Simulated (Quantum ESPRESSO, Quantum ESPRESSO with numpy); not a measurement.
# Carriers in Li2O, part 2 of 2

Aim: where do the bands of Li2O have their extrema, how heavy are electrons and holes, and what Seebeck coefficient follows?

Quantum ESPRESSO 7.5; DFT PBE, scalar-relativistic, plane waves, PseudoDojo norm-conserving pseudopotentials, table sr-pbe-0.4.1-standard.

So far, gap on the ground-state mesh (eV): step 2 (a first look on a coarse mesh) 5.02; step 3 (ground state) 5.02.

## Step 6: Transport from the interpolated bands (continued)

Rigid bands, constant relaxation time; rows that the mesh does not resolve are left out; x, y and z agree. Transport, by row, the first 40 of 48 rows:

```
T (K)  doping (cm^-3, + holes)  mu - E_VBM (eV)  S x (uV/K)  sigma/tau x (1/(Ω m s))  kappa_e/tau x (W/(m K s))  S² sigma/tau x (W/(m K² s))  R_H, B along z (cm³/C)  Lorenz number (1e-8 V²/K²)  conductivity mass (m_e)  minority/majority carriers  mean S with tau ~ 1/DOS (uV/K)
  300                 -1.00e21            5.323       -37.1                  4.96e19                    3.59e14                      6.83e10                -0.00599                        2.42                    0.569                    1.80e-90                           -12.5
  300                 -3.00e20            5.156       -74.6                  1.56e19                    1.05e14                      8.64e10                   -0.02                        2.24                    0.544                    3.80e-87                           -49.9
  300                 -1.00e20            5.077      -135.6                  5.27e18                    3.25e13                      9.70e10                 -0.0601                        2.06                    0.535                    2.30e-85                            -101
  300                 -3.00e19            5.027      -224.1                  1.59e18                    9.19e12                      8.00e10                    -0.2                        1.92                     0.53                    5.50e-84                          -182.7
  300                 -1.00e19            4.993      -313.9                  5.32e17                    2.99e12                      5.25e10                    -0.6                        1.87                    0.529                    6.20e-83                          -269.5
  300                 -3.00e18             4.96      -415.9                  1.60e17                    8.90e11                      2.77e10                      -2                        1.86                    0.529                    7.50e-82                          -370.3
  300                 -1.00e18            4.931      -510.1                  5.33e16                    2.96e11                      1.39e10                      -6                        1.85                    0.529                    6.90e-81                            -464
  300                 -1.00e17            4.871      -708.3                  5.33e15                    2.95e10                       2.67e9                     -60                        1.85                    0.529                    7.00e-79                          -662.1
  300                  1.00e17           0.2183       936.5                  1.36e15                     7.01e9                       1.19e9                    49.7                        1.72                     2.08                    7.00e-79                           897.6
  300                  1.00e18           0.1588       738.1                  1.36e16                    7.01e10                       7.40e9                    4.97                        1.72                     2.08                    7.00e-81                           699.2
  300                  3.00e18           0.1303       643.4                  4.07e16                    2.10e11                      1.69e10                    1.66                        1.72                     2.08                    7.70e-82                           604.6
  300                  1.00e19           0.0991       539.8                  1.36e17                    7.02e11                      3.95e10                   0.496                        1.72                     2.08                    6.90e-83                             501
  300                  3.00e19           0.0703       445.4                  4.07e17                    2.11e12                      8.07e10                   0.165                        1.73                     2.08                    7.60e-84                           406.7
  300                  1.00e20           0.0378       342.6                  1.35e18                    7.08e12                      1.59e11                  0.0495                        1.75                     2.08                    6.50e-85                           304.4
  300                  3.00e20           0.0057       250.8                  4.02e18                    2.16e13                      2.53e11                  0.0164                        1.79                      2.1                    6.20e-86                           213.7
  300                  1.00e21          -0.0385       157.2                  1.30e19                    7.50e13                      3.22e11                  0.0049                        1.92                     2.16                    3.40e-87                           123.4
  600                 -1.00e21            5.312       -73.7                  4.90e19                    6.82e14                      2.66e11                -0.00601                        2.32                    0.575                    3.20e-45                           -34.1
  600                 -3.00e20             5.14      -134.5                  1.54e19                    1.93e14                      2.78e11                   -0.02                         2.1                    0.551                    3.00e-43                           -94.4
  600                 -1.00e20            5.045      -213.1                  5.19e18                    6.11e13                      2.36e11                 -0.0601                        1.96                    0.543                    5.60e-42                          -168.9
  600                 -3.00e19            4.969      -310.7                  1.56e18                    1.78e13                      1.51e11                    -0.2                         1.9                     0.54                    8.10e-41                          -263.8
  600                 -1.00e19            4.908      -403.5                  5.22e17                    5.90e12                      8.50e10                  -0.601                        1.88                    0.539                    7.90e-40                          -355.7
  600                 -3.00e18            4.845      -506.6                  1.57e17                    1.76e12                      4.02e10                      -2                        1.87                    0.539                    9.00e-39                          -458.5
  600                 -1.00e18            4.787      -601.1                  5.23e16                    5.87e11                      1.89e10                   -6.01                        1.87                    0.539                    8.20e-38                          -552.9
  600                 -1.00e17            4.668      -799.4                  5.23e15                    5.87e10                       3.34e9                   -60.1                        1.87                    0.539                    8.20e-36                          -751.2
  600                  1.00e17            0.491        1023                  1.25e15                    1.31e10                       1.31e9                    50.2                        1.74                     2.26                    8.20e-36                           979.9
  600                  1.00e18           0.3719       824.7                  1.25e16                    1.31e11                       8.48e9                    5.02                        1.74                     2.26                    8.20e-38                           781.5
  600                  3.00e18           0.3151       730.1                  3.74e16                    3.92e11                      1.99e10                    1.67                        1.74                     2.26                    9.10e-39                           686.8
  600                  1.00e19           0.2528       626.4                  1.25e17                    1.31e12                      4.89e10                   0.502                        1.75                     2.26                    8.20e-40                           583.1
  600                  3.00e19           0.1957       531.8                  3.74e17                    3.92e12                      1.06e11                   0.167                        1.75                     2.26                    9.00e-41                           488.6
  600                  1.00e20           0.1325       428.5                  1.24e18                    1.31e13                      2.28e11                  0.0502                        1.75                     2.26                    8.00e-42                           385.4
  600                  3.00e20            0.073         335                  3.72e18                    3.95e13                      4.17e11                  0.0168                        1.77                     2.27                    8.40e-43                           292.3
  600                  1.00e21           0.0014       235.5                  1.22e19                    1.34e14                      6.77e11                 0.00504                        1.83                     2.31                    6.30e-44                           193.7
  900                 -1.00e21            5.295      -107.2                  4.81e19                    9.62e14                      5.53e11                -0.00602                        2.22                    0.585                    5.60e-30                           -57.3
  900                 -3.00e20            5.111        -181                  1.51e19                    2.79e14                      4.94e11                   -0.02                        2.06                    0.561                    2.00e-28                          -129.9
  900                 -1.00e20            4.995      -265.5                  5.08e18                    9.02e13                      3.58e11                 -0.0601                        1.97                    0.554                    2.60e-27                          -213.1
  900                 -3.00e19            4.891      -365.5                  1.53e18                    2.67e13                      2.05e11                    -0.2                        1.94                    0.552                    3.40e-26                          -312.2
  900                 -1.00e19            4.803      -459.1                  5.11e17                    8.86e12                      1.08e11                  -0.601                        1.92                    0.551                    3.20e-25                          -405.4
  900                 -3.00e18            4.708      -562.5                  1.54e17                    2.65e12                      4.86e10                      -2                        1.92                    0.551                    3.60e-24                          -508.7
  900                 -1.00e18            4.623        -657                  5.12e16                    8.84e11                      2.21e10                   -6.01                        1.92                    0.551                    3.20e-23                          -603.2
  900                 -1.00e17            4.444      -855.4                  5.12e15                    8.84e10                       3.74e9                   -60.1                        1.92                    0.551                    3.20e-21                          -801.6
```

Mean of the diagonal. The Seebeck coefficient by p-type doping:

```
p-type doping (cm^-3)  300 K (μV/K)  600 K (μV/K)  900 K (μV/K)
               1.0e17           936          1023          1077
               1.0e18           738           825           878
               3.0e18           643           730           784
               1.0e19           540           626           680
               3.0e19           445           532           585
               1.0e20           343           428           482
               3.0e20           251           335           388
               1.0e21           157           236           287
```

Density of states against energy, zero at the valence-band maximum; read off at these points:

energy (eV), density of states (states/eV/cell) and a bar:
```
     -1.4       3.25 ############################
     -1.2       3.49 ##############################
     -1.0       3.39 #############################
     -0.8       3.34 #############################
     -0.6       3.32 #############################
     -0.4       2.57 ######################
     -0.2       1.42 ############
      0.0       0.21 ##
      0.2       0.00 
      0.4       0.00 
      0.6       0.00 
      0.8       0.00 
      1.0       0.00 
      1.2       0.00 
      1.4       0.00 
      1.6       0.00 
      1.8       0.00 
      2.0       0.00 
      2.2       0.00 
      2.4       0.00 
      2.6       0.00 
      2.8       0.00 
      3.0       0.00 
      3.2       0.00 
      3.4       0.00 
      3.6       0.00 
      3.8       0.00 
      4.0       0.00 
      4.2       0.00 
      4.4       0.00 
      4.6       0.00 
      4.8       0.00 
      5.0       0.01 
      5.2       0.09 #
      5.4       0.17 #
      5.6       0.26 ##
      5.8       0.35 ###
      6.0       0.45 ####
      6.2       0.68 ######
      6.4       0.69 ######
```

Settings: bands on 22×22×22 points, 2036 star functions (5 a point), sums on 120×120×120; no shift of the gap.

The thermal density-of-states mass of electrons, 1.1 mₑ, agrees with 1.1 mₑ from the curvature and the valley count.

## Step 7: Summary of results

| Item | Value |
| --- | --- |
| gap | 5.019 eV, indirect |
| valence-band maximum | Γ |
| conduction-band minimum | X |
| electron masses (mₑ) | 0.437, 0.437, 0.844 |
| electron valleys | 3 |
| hole masses along [100], from the top branch down (mₑ) | 1.79, 1.79, 0.929 |
| hole masses along [111], from the top branch down (mₑ) | 4.29, 4.29, 0.579 |
| Seebeck coefficient at 300 K, n-type 1e19 cm⁻³ (x, y, z) | -314, -314, -314 µV/K |
| Seebeck coefficient at 300 K, p-type 1e19 cm⁻³ (x, y, z) | 540, 540, 540 µV/K |

Li2O has an indirect gap of 5.02 eV at this level, from Γ to X, with conductivity masses of 0.52 mₑ (from the curvature) for electrons and 2.1 mₑ (thermal average) for holes. The conduction valley is anisotropic: its heaviest mass is 1.9 times its lightest. The valence top is 3-fold degenerate, so holes have several branches whose masses depend on direction. At 1e20 cm⁻³ and 300 K the power factor over τ is larger for holes, by a factor of 1.6; equal relaxation times are assumed, which favours heavy bands. Between 1e17 and 1e18 cm⁻³ the Seebeck coefficient of holes falls by 198 µV/K, the (k/e) ln 10 = 198 µV/K a decade of a non-degenerate gas. Semilocal functionals usually give gaps that are too small, and light masses that are too light along with them. Without spin–orbit coupling the valence top is threefold; the coupling would split off one band and change the heavy-hole masses.

Measured cost of this study's runs, whether or not they are used above (Quantum ESPRESSO's pw.x, PBE, Li2O, 3 atoms, cutoff 84 Ry), all on 4 MPI ranks of Intel Xeon 6975P-C (Granite Rapids), shared host:

| run | k-mesh | dense mesh | wall time |
| --- | --- | --- | --- |
| SCF | 6×6×6 | – | 1.7 s |
| SCF | 8×8×8 | – | 2.6 s |
| states at fixed density | 22×22×22 | 22×22×22 | 9.4 s |
| bands at fixed density | – | – | 5.1 s |

Each time is that of one step. Some steps read the files of earlier runs, which need not all be listed here.

[Launcher and loader lines and one remark on files are left out of these logs.]

[Logs are printed without paths, hosts, clocks, repeated set-up lines and the standing remarks that a program may print on its own settings, such as how far it seeks lower states.]

[Hosts, paths, dates, database ids (printed as entryN), source tags and the programs' standing remarks are cut or masked in the printed files.]
